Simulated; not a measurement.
# From PBE to G0W0: GeAs (layers cut from the bulk crystal)

Wanted: the gap of GeAs (layers cut from the bulk crystal) with a many-body correction, and the time that it takes.

Calculated with an electronic-structure code; PBE, then G0W0 on it, plane waves, PAW.

Report form: the programs' logs are mostly left out.

**1. Set-up**

The cell holds 12 atoms: 6 As and 6 Ge. Cell: a = 3.788 Å, b = 11.203 Å, c = 37.200 Å, α = 90.0°, β = 90.0°, γ = 80.3°. It derives from GeAs. Vacuum lies along c.

Structure file:

```cif
data_structure
_symmetry_space_group_name_H-M 'P 1'
_symmetry_Int_Tables_number 1
_cell_length_a 3.7876
_cell_length_b 11.2029
_cell_length_c 37.2000
_cell_angle_alpha 90.000
_cell_angle_beta 90.000
_cell_angle_gamma 80.321
_cell_volume 1556.02
loop_
_atom_site_label
_atom_site_type_symbol
_atom_site_fract_x
_atom_site_fract_y
_atom_site_fract_z
_atom_site_occupancy
As1 As 0.33768 0.32426 0.43273 1
As2 As 0.68248 0.63570 0.45057 1
As3 As 0.99232 0.01173 0.45226 1
Ge4 Ge 0.79047 0.41897 0.46405 1
Ge5 Ge 0.42841 0.14100 0.46999 1
Ge6 Ge 0.16318 0.67468 0.49154 1
Ge7 Ge 0.05414 0.88996 0.50846 1
Ge8 Ge 0.78892 0.42364 0.53001 1
Ge9 Ge 0.42685 0.14568 0.53595 1
As10 As 0.22501 0.55292 0.54774 1
As11 As 0.53485 0.92894 0.54943 1
As12 As 0.87964 0.24039 0.56727 1
```

The start is a generated structure, not a measured one. At the settings of the band run the largest force is still 0.11 eV/Å. The Coulomb interaction is cut off across the vacuum.

**2. Relaxation**

The structure is relaxed first.

This step: DFT, PBE-D3(BJ), plane waves, PAW; PAW set soft_1.

input.yaml reads:

```yaml
crystal:
  lattice:
    - [3.7876454951, 0.0, 0.0]
    - [1.8836007028, 11.0434053569, 0.0]
    - [0.0, 0.0, 37.2]
  atoms:
    - { symbol: As, position: [0.33767838, 0.32425836, 0.4327270648] }
    - { symbol: As, position: [0.68247534, 0.63570067, 0.4505678312] }
    - { symbol: As, position: [0.99231659, 0.01172938, 0.4522589354] }
    - { symbol: Ge, position: [0.79047176, 0.41896745, 0.4640490127] }
    - { symbol: Ge, position: [0.42840749, 0.14100279, 0.4699865656] }
    - { symbol: Ge, position: [0.16318265, 0.67468148, 0.4915398305] }
    - { symbol: Ge, position: [0.05414, 0.88996303, 0.5084601695] }
    - { symbol: Ge, position: [0.78891515, 0.42364172, 0.5300134344] }
    - { symbol: Ge, position: [0.42685088, 0.14567706, 0.5359509873] }
    - { symbol: As, position: [0.22500606, 0.55291512, 0.5477410646] }
    - { symbol: As, position: [0.53484731, 0.92894384, 0.5494321688] }
    - { symbol: As, position: [0.87964427, 0.24038614, 0.5672729352] }
  periodic: [true, true, false]
kpoints:
  mp_grid: { grid: [6, 2, 1] }
hamiltonian:
  xc: pbe
  dispersion: d3bj
  pseudopotentials: { kind: paw, paw: { folder: soft_1 } }
scf:
  occupations: { method: fermi_dirac, width: 0.02 }
relax:
  f_tol: 0.01
  max_steps: 100
  cell: {}
output:
  write_density: true
  write_potential: true
  elf: true
  volumetric_format: npy
```

On the command line:

```sh
$ dft run input.yaml --threads 4 --pin off --max-ram 17510MiB --backend cpu --events-out ev --progress --plain --runs-dir out
```

It took 2 min on 4 threads of Intel Xeon Platinum 8488C (Sapphire Rapids), shared host; peak memory 3.9 GiB.

The steps of the relaxation:

| step | energy less that of the first step (eV) | largest force component (eV/Å) | volume (Å³) |
| --- | --- | --- | --- |
| 1 | 0.0000 | 0.2449 | 1556.02 |
| 2 | -0.0106 | 0.2404 | 1527.54 |
| 3 | -0.0304 | 0.0251 | 1539.33 |
| 4 | -0.0308 | 0.0157 | 1537.57 |
| 5 | -0.0309 | 0.0028 | 1537.51 |
| 6* | -0.0303 | 0.0028 | 1537.51 |

Relaxation steps marked * repeat the geometry before them on a plane-wave basis chosen anew for their cell, so energy and pressure can jump there.

Forces are held to the 2 operations that the run works with; a distortion that breaks them can't arise in this run.

| cell as run | before | after | change |
| --- | --- | --- | --- |
| a (Å) | 3.788 | 3.777 | -0.3 % |
| b (Å) | 11.203 | 11.104 | -0.9 % |
| γ (°) | 80.32 | 80.22 | -0.1 % |

The atoms that moved most (Å, along periodic axes as changes of fractional coordinates times the final cell, across vacuum about the mean position):

| atom | dx | dy | dz | length |
| --- | --- | --- | --- | --- |
| As11 | 0.003 | -0.031 | 0.034 | 0.046 |
| As2 | -0.003 | 0.031 | -0.034 | 0.046 |
| As10 | -0.006 | 0.034 | 0.022 | 0.041 |
| As3 | 0.006 | -0.034 | -0.022 | 0.041 |
| As12 | 0.000 | 0.003 | 0.041 | 0.041 |
| As1 | 0.000 | -0.003 | -0.041 | 0.041 |
| Ge9 | 0.001 | -0.005 | 0.011 | 0.012 |
| Ge4 | -0.001 | 0.005 | -0.011 | 0.012 |

The program's warnings for this run: xc potential rough in thin density.

**3. Bands along the symmetry lines**

Levels along a band path and on the mesh show where this functional puts the band edges.

This step: DFT, PBE, plane waves, PAW; PAW set soft_1.

The cell differs from the one that the last finished run ended in (c 37.200 → 33.400 Å).

input.yaml reads:

```yaml
crystal:
  lattice:
    - [3.7769967019, 0.001465152, 0.0]
    - [1.8825768988, 10.9435206287, 0.0]
    - [0.0, 0.0, 33.4]
  atoms:
    - { symbol: As, position: [0.3377932752, 0.3240235495, 0.4238477676] }
    - { symbol: As, position: [0.6803630536, 0.6384978353, 0.4439138007] }
    - { symbol: As, position: [0.9953920771, 0.0086120656, 0.4461584969] }
    - { symbol: Ge, position: [0.7899995234, 0.4194309707, 0.4596190382] }
    - { symbol: Ge, position: [0.4295426329, 0.1405492731, 0.4664212693] }
    - { symbol: Ge, position: [0.1626127638, 0.6742427213, 0.4903504777] }
    - { symbol: Ge, position: [0.0547098829, 0.8904017854, 0.5096495223] }
    - { symbol: Ge, position: [0.7877800137, 0.4240952335, 0.5335787307] }
    - { symbol: Ge, position: [0.4273231233, 0.145213536, 0.5403809618] }
    - { symbol: As, position: [0.2219305696, 0.556032441, 0.5538415031] }
    - { symbol: As, position: [0.5369595931, 0.9261466714, 0.5560861993] }
    - { symbol: As, position: [0.8795293714, 0.2406209572, 0.5761522324] }
  periodic: [true, true, false]
kpoints:
  mp_grid: { grid: [6, 2, 1] }
  band_path:
    path: [[0, 0, 0], [0.5, 0, 0], [0.5, 0.5, 0], [0, 0.5, 0], [0, 0, 0]]
    npoints: 10
hamiltonian:
  xc: pbe
  pseudopotentials: { kind: paw, paw: { folder: soft_1 } }
scf:
  occupations: { method: fermi_dirac, width: 0.02 }
  n_extra_bands: 8
output:
  eigenvalues: true
  forces: true
  stress: true
  write_density: true
  write_potential: true
  elf: true
  volumetric_format: npy
```

Elapsed: 51 s, on 4 threads; peak memory 4.6 GiB.

This step gave:

* filled bands: 87
* gap: 1.480 eV
* valence top at: Y
* conduction bottom at: Γ
* least direct gap: 1.517 eV
* cell height: 33.4 Å
* thickness between outer atoms: 5.087 Å
* ionisation potential (top face): 5.153 eV
* electron affinity (top face): 3.673 eV

Over mesh and path the gap is 1.480 eV, from k = (0.000, 0.500, 0.000) to k = Γ. The least direct gap found is 1.517 eV, at k = (0.000, 0.500, 0.000).

The electronic bands at the labelled points (eV, zero at the top of the highest nominally filled band):

| point | band 84 | band 85 | band 86 | band 87 | band 88 | band 89 | band 90 | band 91 |
| --- | --- | --- | --- | --- | --- | --- | --- | --- |
| Γ | -0.60 | -0.52 | -0.40 | -0.32 | 1.48 | 1.49 | 1.72 | 2.04 |
| halfway | -1.17 | -1.02 | -0.85 | -0.59 | 2.06 | 2.26 | 2.33 | 2.60 |
| X | -1.49 | -1.43 | -1.02 | -0.98 | 1.57 | 1.80 | 1.87 | 2.49 |
| halfway | -1.55 | -1.50 | -0.99 | -0.98 | 1.62 | 1.73 | 1.87 | 2.55 |
| S | -1.49 | -1.43 | -1.02 | -0.98 | 1.57 | 1.80 | 1.87 | 2.49 |
| halfway | -1.23 | -1.06 | -0.80 | -0.55 | 1.88 | 1.96 | 2.23 | 2.65 |
| Y | -0.50 | -0.34 | -0.23 | 0.00 | 1.52 | 1.57 | 1.76 | 2.05 |
| halfway | -0.52 | -0.51 | -0.28 | -0.21 | 1.55 | 1.61 | 1.86 | 2.02 |
| Γ | -0.60 | -0.52 | -0.40 | -0.32 | 1.48 | 1.49 | 1.72 | 2.04 |

Valence density in the ca plane at fractional y = 0.141, with atoms of Ge within 0.2 Å of it. It is the smooth field of the valence electrons, not physical close to the nuclei.

Ten steps, logarithmic in the rise over the least value, from '0' (0 e/Å³) to '9' (33 e/Å³), each cell a mean:
```
00000000000000000000000000000000111100000000
00000000000000000000000000000001111000000000
00000000000000000000001110000111110000000000
00000000000000000000012321111232110000000000
00000000000000000000014873112586210000000000
00000000000000000000026995212798310000000000
00000000000000000000014773112576210000000000
00000000000000000000012221111222110000000000
00000000000000000000001110000111110000000000
00000000000000000000000000000001111000000000
```
Columns run along c (16.0 Å, from fractional 0.21 to 0.69 of the cell), rows up along a (3.8 Å). Atoms in or near the plane, at fractional coordinates: Ge at (0.47, 0.43), Ge at (0.54, 0.43).

Electrostatic potential energy in the ca plane at fractional y = 0.141, with atoms of Ge within 0.2 Å of it. With pseudopotentials it is smooth inside the atoms' cores, unlike the true potential.

Ten even steps from '0' (-27 eV) to '9' (0 eV), each cell a mean:
```
99999999999999999999988899999998766789999999
99999999999999999999988889999888777899999999
99999999999999999999987667888766778899999999
99999999999999999999862013775201478999999999
99999999999999999999730000462000068999999999
99999999999999999999720110361011058999999999
99999999999999999999730000562000168999999999
99999999999999999999863114786211478999999999
99999999999999999999987677888767778899999999
99999999999999999999988889999888777899999999
```
Columns run along c (16.0 Å, from fractional 0.21 to 0.69 of the cell; values clipped at the 3rd and 97th percentile), rows up along a (3.8 Å). Atoms in or near the plane, at fractional coordinates: Ge at (0.47, 0.43), Ge at (0.54, 0.43).

**4. One-shot GW**

G0W0 replaces the xc potential by a self-energy built once from the orbitals of the start. Levels are corrected in the window of bands that the input names, at points of the mesh.

This step: G0W0 on PBE, plane waves, PAW; PAW set soft_1.

input.yaml, as its differences from that of step 3:

```diff
@@ -20,6 +20,3 @@
 kpoints:
-  mp_grid: { grid: [6, 2, 1] }
-  band_path:
-    path: [[0, 0, 0], [0.5, 0, 0], [0.5, 0.5, 0], [0, 0.5, 0], [0, 0, 0]]
-    npoints: 10
+  mp_grid: { grid: [4, 2, 1] }
 hamiltonian:
@@ -28,11 +25,9 @@
 scf:
-  occupations: { method: fermi_dirac, width: 0.02 }
-  n_extra_bands: 8
-output:
-  eigenvalues: true
-  forces: true
-  stress: true
-  write_density: true
-  write_potential: true
-  elf: true
-  volumetric_format: npy
+  occupations: { method: fixed }
+  convergence: { dr2_threshold: 1.0e-10 }
+gw:
+  n_empty_bands: 946
+  ecut_chi: 45.0
+  qp_bands: [v4, c4]
+  qp_kpoints: band_edges
+  screening: { model: contour_deformation }
```

Run time: 19 min. Hardware: 4 threads; peak memory 11 GiB.

Numbers from this step:

- bands summed: 1033
- plane waves in the screening matrix: 909
- q-points in the mesh: 8
- G0W0 gap over the corrected points: 2.127 eV
- k of the valence top: 0, -0.5, 0
- k of the conduction bottom: 0, 0, 0
- starting gap on the mesh: 1.478 eV
- Z at the valence top: 0.7409
- Z at the conduction bottom: 0.7481
- least direct G0W0 gap over the corrected points: 2.256 eV

Over 5 of 6 irreducible mesh points the G0W0 gap is 2.127 eV, from k = (0.000, -0.500, 0.000) to k = Γ. The PBE gap of this run on the mesh is 1.478 eV. Other states bound it: the two that bound the G0W0 gap lie 1.492 eV apart in PBE, so state for state the correction is 2.127 − 1.492 = +0.635 eV, while gap against gap it is 2.127 − 1.478 = +0.649 eV. The start of this run differs from the step before in mesh (6×2×1 and 4×2×1).

Labels follow the order of the start: v1 is the top filled band, c1 the lowest empty one; levels that stay degenerate share a row, the window can cut a multiplet, doubted levels are not marked in this list, bands outside the window were not corrected, and the list may be a part of the corrected levels. Levels before and after the correction, in eV, zero at the valence-band top of each column:

|  | conduction bottom | valence top |
| --- | --- | --- |
| Kohn-Sham | 1.48 | 0.00 |
| G0W0 | 2.13 | 0.00 |

|  | level | occupation | energy (eV) |
| --- | --- | --- | --- |
| Kohn-Sham | Γ v3 | 2 | -0.515 |
| Kohn-Sham | Γ v2 | 2 | -0.399 |
| Kohn-Sham | Γ v1 | 2 | -0.323 |
| Kohn-Sham | Γ c1 | 0 | 1.478 |
| Kohn-Sham | Γ c2 | 0 | 1.493 |
| Kohn-Sham | Γ c3 | 0 | 1.719 |
| Kohn-Sham | (0 -0.5 0) v3 | 2 | -0.339 |
| Kohn-Sham | (0 -0.5 0) v2 | 2 | -0.224 |
| Kohn-Sham | (0 -0.5 0) v1 | 2 | 0.000 |
| Kohn-Sham | (0 -0.5 0) c1 | 0 | 1.515 |
| Kohn-Sham | (0 -0.5 0) c2 | 0 | 1.567 |
| Kohn-Sham | (0 -0.5 0) c3 | 0 | 1.758 |
| G0W0 | Γ v3 | 2 | -0.563 |
| G0W0 | Γ v2 | 2 | -0.439 |
| G0W0 | Γ v1 | 2 | -0.421 |
| G0W0 | Γ c1 | 0 | 2.234 |
| G0W0 | Γ c2 | 0 | 2.127 |
| G0W0 | Γ c3 | 0 | 2.490 |
| G0W0 | (0 -0.5 0) v3 | 2 | -0.420 |
| G0W0 | (0 -0.5 0) v2 | 2 | -0.242 |
| G0W0 | (0 -0.5 0) v1 | 2 | 0.000 |
| G0W0 | (0 -0.5 0) c1 | 0 | 2.256 |
| G0W0 | (0 -0.5 0) c2 | 0 | 2.311 |
| G0W0 | (0 -0.5 0) c3 | 0 | 2.406 |

The parts of the quasiparticle energy for the two states that bound the G0W0 gap, in eV on the run's own scale (QP = start + Σx + Σc − Vxc, with Σc at the quasiparticle energy):

| edge | k | band | start | Σx | Σc | Vxc | Z | QP |
| --- | --- | --- | --- | --- | --- | --- | --- | --- |
| valence top | (0.000, -0.500, 0.000) | 87 | −5.130 | −15.441 | 1.153 | −14.121 | 0.741 | −5.296 |
| conduction bottom | Γ | 89 | −3.637 | −8.293 | −3.136 | −11.899 | 0.748 | −3.168 |

**5. The runs together**

Each gap is the least one over the points named; times are wall times on shared hosts, not benchmarks. A G0W0 time includes the run's own self-consistent start. Rows marked * are further runs, not shown as steps, whose inputs differ from the G0W0 step on the same start in the columns given; solver thresholds can differ too. Symmetry makes (0.000, 0.500, 0.000) and (0.000, -0.500, 0.000) one point.

| level | mesh | files, cutoff | bands summed, screening | points | gap (eV) | valence top | conduction bottom | least direct gap (eV) | time |
| --- | --- | --- | --- | --- | --- | --- | --- | --- | --- |
| PBE | 6×2×1 | soft_1 PAW, 420 eV | - | mesh and path | 1.480 | (0.000, 0.500, 0.000) | Γ | 1.517 | 51 s |
| G0W0@PBE* | 4×2×1 | soft_1 PAW, 420 eV | 242, 13.5 eV | 5 of 6 irreducible mesh points | 2.037 | (0.000, -0.500, 0.000) | Γ | 2.162 | 2.6 min |
| G0W0@PBE* | 4×2×1 | soft_1 PAW, 420 eV | 526, 27 eV | 5 of 6 irreducible mesh points | 2.038 | (0.000, -0.500, 0.000) | Γ | 2.175 | 5.3 min |
| G0W0@PBE | 4×2×1 | soft_1 PAW, 420 eV | 1033, 45 eV | 5 of 6 irreducible mesh points | 2.127 | (0.000, -0.500, 0.000) | Γ | 2.256 | 19 min |
| G0W0@PBE* | 2×2×1 | soft_1 PAW, 420 eV | 526, 27 eV | all 4 irreducible mesh points | 1.754 | (0.000, -0.500, 0.000) | Γ | 1.831 | 2.7 min |

**6. Summary of results**

| Quantity | Value |
| --- | --- |
| PBE gap over mesh and path | 1.480 eV, from k = (0.000, 0.500, 0.000) to k = Γ |
| G0W0@PBE gap over 5 of 6 irreducible mesh points | 2.127 eV, from k = (0.000, -0.500, 0.000) to k = Γ |
| GW settings | 4×2×1 mesh, 946 empty bands, screening to 45 eV, PAW set soft_1 files |
| known limits | finite bands, screening cutoff and k mesh; no spin-orbit coupling in G0W0; screening cutoff under 40 eV in some runs; crude mesh |

In words: Over 5 of 6 irreducible mesh points the G0W0 gap is 2.127 eV, from k = (0.000, -0.500, 0.000) to k = Γ. The PBE gap of this run on the mesh is 1.478 eV. Other states bound it: the two that bound the G0W0 gap lie 1.492 eV apart in PBE, so state for state the correction is 2.127 − 1.492 = +0.635 eV, while gap against gap it is 2.127 − 1.478 = +0.649 eV. The valence state moves by −5.296 − (−5.130) = −0.166 eV and the conduction state by −3.168 − (−3.637) = +0.469 eV, on the run's own scale; with 242 bands the edge states move by +0.353 and +0.897 eV, so the split between the edges depends on the bands and cutoff. Both edges that PBE shows over mesh and path lie at k points where levels were corrected. Levels at other points were not corrected, so a lower G0W0 gap elsewhere in the zone is not ruled out. From 242 bands and 13.5 eV to 1033 bands and 45 eV the gap moves by 2.127 − 2.037 = +0.090 eV (rung by rung 2.037, 2.038, 2.127 eV); bands and screening cutoff rise together, so their parts are not told apart. A line in one over the bands through the two highest rungs gives 2.127 + (2.127 − 2.038) × 526 / (1033 − 526) = 2.219 eV, and through the pair below 2.038 + (2.038 − 2.037) × 242 / (526 − 242) = 2.039 eV. The two differ by 0.180 eV, not under the 0.030 eV asked, so the law does not hold well over these rungs and the limit is not known. With the 2×2×1 mesh in place of the 4×2×1 mesh and all else as in the G0W0@PBE row with 526 bands, the gap differs by 1.754 − 2.038 = −0.284 eV, and that of the start by 1.460 − 1.478 = −0.018 eV. The G0W0 runs are scalar-relativistic. G0W0 is shown with one set of atomic data (soft_1 PAW), so the error from the files is not known here. A screening cutoff under 40 eV is crude: G0W0@PBE with 242 bands at 13.5 eV and G0W0@PBE with 526 bands at 27 eV. The 2×2×1 mesh is crude for this cell: the images of its supercell lie only 8 Å apart. Failed or unusable runs on PBE in this series, left out of the table: PBE+SOC (6×2×1 mesh, soft_1 PAW files, 420 eV) reached its time limit after 6.9 min.

[Paths, hosts, dates, memory and timing lines, banners, echoed tables and standing remarks are left out of the program output.]

[Logs are printed without paths, hosts, clocks, repeated set-up lines and the standing remarks that a program may print on its own settings, such as how far it seeks lower states.]

[Runs of the session that timed out or met a known fault of the program may be left out.]

[Cells called generated may have been cut or substituted from an entry of the Crystallography Open Database or the Materials Project.]

[Hosts, paths, dates, database ids (printed as entryN), source tags and the programs' standing remarks are cut or masked in the printed files.]
